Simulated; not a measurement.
# Ca3SnO (Pm-3m): Grüneisen parameters, part 2 of 2

Does Ca3SnO (Pm-3m) expand much on heating, by its phonons?

DFT PBEsol, scalar-relativistic, plane waves, PAW; PAW set soft_1.

So far, highest frequency on the path or at a solved wavevector (cm⁻¹): step 2 (the dispersion) 389; step 4 (volume ratio 0.97) 403.

## (5) Relaxing at another volume, volume ratio 1.03

The volume is scaled by 1.03 and held; symmetry leaves nothing to relax, so this is a single point. The modes can then be followed against volume.

input.yaml reads:

```yaml
crystal:
  lattice:
    - [4.8214124947, 0.0, 0.0]
    - [0.0, 4.8214124947, 0.0]
    - [0.0, 0.0, 4.8214124947]
  atoms:
    - { symbol: Ca, position: [0.0, 0.5, 0.5] }
    - { symbol: Ca, position: [0.5, 0.0, 0.5] }
    - { symbol: Ca, position: [0.5, 0.5, 0.0] }
    - { symbol: Sn, position: [0.0, 0.0, 0.0] }
    - { symbol: O, position: [0.5, 0.5, 0.5] }
kpoints:
  mp_grid: { grid: [8, 8, 8] }
hamiltonian:
  xc: pbesol
  pseudopotentials: { kind: paw, paw: { folder: soft_1 }, xc_functional: pbe }
scf:
  occupations: { method: methfessel_paxton, width: 0.2 }
output:
  forces: true
  stress: true
  eigenvalues: true
```

Run with:

```sh
dft run input.yaml --threads 4 --pin off --max-ram 10240MiB --backend cpu --events-out ev --progress --plain --runs-dir out
```

Numbers of over 12 decimals in the logs are rounded to 6 here.

Output:

```text
[...]
Crystal: 5 atoms, lattice volume = 112.079 Å³
Basis set: ecut = 420 eV, 2109 PW (Γ), exchange–correlation on 72×72×72 points (8 copies of the dense FFT grid, shifted against one another)
Bands: 30, of which v1, the nominal top of the filled ones, is band 25 counted from 1 (24 counted from 0)
Symmetry: 48 space group operations
[...]
k-points: 35 of 512
[...]
k-point 0: bands = [... 21 lower, 5.2145, 9.2745, 9.2745, 9.4116, 9.4116, 9.4116, 10.0756, 10.0756, ... 1 higher]
  k-point 1: bands = [... 21 lower, 5.1984, 8.2997, 9.1287, 9.1287, 9.3895, 9.9899, 10.1267, 10.4689, ... 1 higher]
  k-point 2: bands = [... 21 lower, 5.1609, 7.2304, 8.7766, 8.7766, 9.7101, 10.2666, 10.4856, 11.1409, ... 1 higher]
  k-point 34: bands = [... 21 lower, 4.0158, 7.7231, 7.7231, 7.7231, 10.3076, 10.3076, 10.3076, 11.9971, ... 1 higher]
[key lines of the parts left out:]
SCF converged after 10 iterations
Free energy (F): -11897.817397 eV
Fermi energy:    9.311479 eV
P = ⅓ Tr σ = -1.6602 GPa (-16.602 kbar)
```

The job ended after 2.5 s (4 threads of Arm Neoverse V1, shared host; peak memory 0.45 GiB; 9.2 s of CPU time).

Numbers from this step:

```
pressure        : -1.660 GPa
volume per atom : 22.42 Å³
```

The run ends at a pressure of -1.66 GPa.

## (6) Phonons at the other volume, volume ratio 1.03

The phonons are repeated at this volume on the same k and q meshes.

input.yaml, as its differences from that of step 5:

```diff
@@ -19,4 +19,11 @@
 output:
-  forces: true
-  stress: true
   eigenvalues: true
+phonons:
+  method: dfpt
+  qmesh: [2, 2, 2]
+  temperatures: { t_max: 1000, t_step: 50 }
+  qpath:
+    path:
+      - [[0.0, 0.0, 0.0], [0.0, 0.5, 0.0], [0.5, 0.5, 0.0], [0.0, 0.0, 0.0], [0.5, 0.5, 0.5], [0.0, 0.5, 0.0]]
+      - [[0.5, 0.5, 0.5], [0.5, 0.5, 0.0]]
+    npoints: 10
```

Output:

```text
[...]
Crystal: 5 atoms, lattice volume = 112.079 Å³
Basis set: ecut = 420 eV, 2109 PW (Γ), exchange–correlation on 72×72×72 points (8 copies of the dense FFT grid, shifted against one another)
Bands: 30, of which v1, the nominal top of the filled ones, is band 25 counted from 1 (24 counted from 0)
Symmetry: 48 space group operations
k-points: 35 of 512
[...]
k-point 34: bands = [... 21 lower, 4.0157, 7.7231, 7.7231, 7.7231, 10.3076, 10.3076, 10.3076, 11.9971, ... 6 higher]
[...]
ASR residual: 1.440e-4 → 0.000e0 eV/Å²; symmetrization residual: 4.278e-6 eV/Å²
  ASR residual per site (eV/Å²): 1.08e-4 1.08e-4 1.08e-4 2.26e-5 1.44e-4
[...]
--- Phonons (arbitrary-q DFPT): 4 irreducible q on the 2×2×2 mesh ---
[...]
interpolated dispersion: 62 rows × 15 modes
[...]
[key lines of the parts left out:]
SCF converged after 13 iterations
Free energy (F): -11897.817397 eV
Fermi energy:    9.311482 eV
```

Wall time 4.6 min (4 threads); peak memory 1.5 GiB.

Numbers from this step:

- sum-rule residual before enforcement: 1.44e-4 eV/Å²
- highest frequency on the path or at a solved wavevector: 376.3 cm⁻¹
- mean frequency: 181.4 cm⁻¹
- Debye temperature (second moment): 371 K
- logarithmic mean frequency: 161.6 cm⁻¹
- highest optical mode at the zone centre (no LO-TO term): 277.5 cm⁻¹
- lowest optical zone-centre mode: 111.6 cm⁻¹
- lowest mode on the q mesh (acoustic modes at Γ apart): 70.86 cm⁻¹
- zero-point energy per atom: 33.74 meV
- heat capacity at 300 K: 23.17 J/(mol atoms K)
- vibrational entropy at 300 K: 32.23 J/(mol atoms K)

The highest optical mode at the zone centre (no LO-TO term) is 277.5 cm⁻¹, -16.2 cm⁻¹ against the base run.

## (7) Grüneisen parameters

The Grüneisen parameter of a mode is minus the logarithmic change of its frequency with volume, −d ln ω / d ln V; weighted by heat capacity it gives the expansion.

This step gave:

```yaml
bulk_modulus: 60 GPa
```

Phonon branches along the path, in cm⁻¹:

```tsv
point	branch 1	branch 2	branch 3	branch 4	branch 12	branch 13	branch 14	branch 15
Γ	0	0	0	119	250	294	294	294
halfway	60	60	83	120	249	295	295	344
X	88	88	110	115	241	296	296	389
halfway	88	91	98	110	280	293	319	366
M	79	94	98	98	290	302	340	340
halfway	64	77	99	122	272	294	331	332
Γ	0	0	0	119	250	294	294	294
halfway	79	79	99	112	290	324	324	327
R	75	75	75	101	334	346	346	346
halfway	91	93	101	101	298	317	323	355
X	88	88	110	115	241	296	296	389
jump to R	75	75	75	101	334	346	346	346
halfway	77	98	98	98	310	326	343	343
M	79	94	98	98	290	302	340	340
```

The same for volume x 0.97:

```tsv
point	branch 1	branch 2	branch 3	branch 4	branch 12	branch 13	branch 14	branch 15
Γ	0	0	0	126	259	315	315	315
X	92	92	115	120	254	318	318	403
M	84	100	102	102	315	315	358	358
Γ	0	0	0	126	259	315	315	315
R	79	79	79	105	348	364	364	364
X	92	92	115	120	254	318	318	403
R	79	79	79	105	348	364	364	364
M	84	100	102	102	315	315	358	358
```

The same for volume x 1.03:

```tsv
point	branch 1	branch 2	branch 3	branch 4	branch 12	branch 13	branch 14	branch 15
Γ	0	0	0	112	236	278	278	278
X	85	85	106	110	228	278	278	376
M	74	89	94	94	267	290	323	323
Γ	0	0	0	112	236	278	278	278
R	71	71	71	98	321	329	329	329
X	85	85	106	110	228	278	278	376
R	71	71	71	98	321	329	329	329
M	74	89	94	94	267	290	323	323
```

Mode Grueneisen parameter -dln(w)/dln(V), modes matched by rank; at Γ the acoustic branches take the value of a neighbouring point of the path. The mode Grüneisen parameters at the labelled points ():

```tsv
point	branch 1	branch 2	branch 3	branch 4	branch 12	branch 13	branch 14	branch 15
Γ	0.76	0.76	1.80	2.04	1.53	2.11	2.11	2.11
halfway	0.95	0.95	1.62	1.83	1.86	2.20	2.20	1.41
X	1.36	1.36	1.47	1.40	1.82	2.27	2.27	1.15
halfway	1.53	1.59	1.47	1.64	1.28	2.52	1.98	1.38
M	2.12	1.84	1.32	1.32	2.73	1.36	1.74	1.74
halfway	1.97	1.17	1.49	1.51	1.46	2.37	1.63	1.65
Γ	2.07	0.72	1.30	2.04	1.53	2.11	2.11	2.11
halfway	1.57	1.57	1.68	1.33	1.11	1.79	1.79	1.93
R	1.82	1.82	1.82	1.22	1.32	1.70	1.70	1.70
halfway	1.59	1.42	1.46	1.47	1.03	2.00	2.15	1.53
X	1.36	1.36	1.47	1.40	1.82	2.27	2.27	1.15
jump to R	1.82	1.82	1.82	1.22	1.32	1.70	1.70	1.70
halfway	1.99	1.40	1.29	1.42	1.47	1.85	1.72	1.72
M	2.12	1.84	1.32	1.32	2.73	1.36	1.74	1.74
```

(dS/dlnV)/C_V. Table of thermodynamic Grueneisen parameter by temperature:

```tsv
temperature (K)	thermodynamic Grueneisen parameter
50	1.52
100	1.52
150	1.53
200	1.54
250	1.54
300	1.54
350	1.55
400	1.55
450	1.55
500	1.55
550	1.55
600	1.55
650	1.55
700	1.55
750	1.55
800	1.55
850	1.55
900	1.55
950	1.55
1000	1.55
```

Gamma C_V/(B V) at the static volume. Volume expansion against temperature:

```tsv
temperature (K)	volume expansion (1e-6/K)
50	12.0
100	27.7
150	36.4
200	41.1
250	43.6
300	45.2
350	46.2
400	46.9
450	47.3
500	47.6
550	47.9
600	48.1
650	48.3
700	48.4
750	48.5
800	48.6
850	48.6
900	48.7
950	48.7
1000	48.8
```

## (8) What came out

| Property | Result |
| --- | --- |
| bulk modulus | 60 GPa |
| thermodynamic Grüneisen parameter at 300 K | 1.544 |
| volume expansion at 300 K, estimated | 45.17 × 10⁻⁶ K⁻¹ |

By this estimate the volume grows by 45.2 × 10⁻⁶ per kelvin at 300 K. The highest optical mode at Γ goes from 315 to 278 cm⁻¹ as the cell grows, a Grüneisen parameter of 2.11. Mode parameters on the path run from 0.72 to 3.0, with a median of 1.5. Branches are matched by rank, so values near crossings are rough. The expansion is the Grüneisen estimate at the static volume, with the static bulk modulus. With no gap, or one that is small against the smearing, the frequencies hang on the k mesh and the smearing, most of all near Kohn anomalies. Spin-orbit coupling is left out, which can matter for the heavy elements here. The PAW files were made for PBE and serve the other functionals too.

[Logs are printed without paths, hosts, clocks, repeated set-up lines and the standing remarks that a program may print on its own settings, such as how far it seeks lower states.]

[Hosts, paths, dates, database ids (printed as entryN), source tags and the programs' standing remarks are cut or masked in the printed files.]
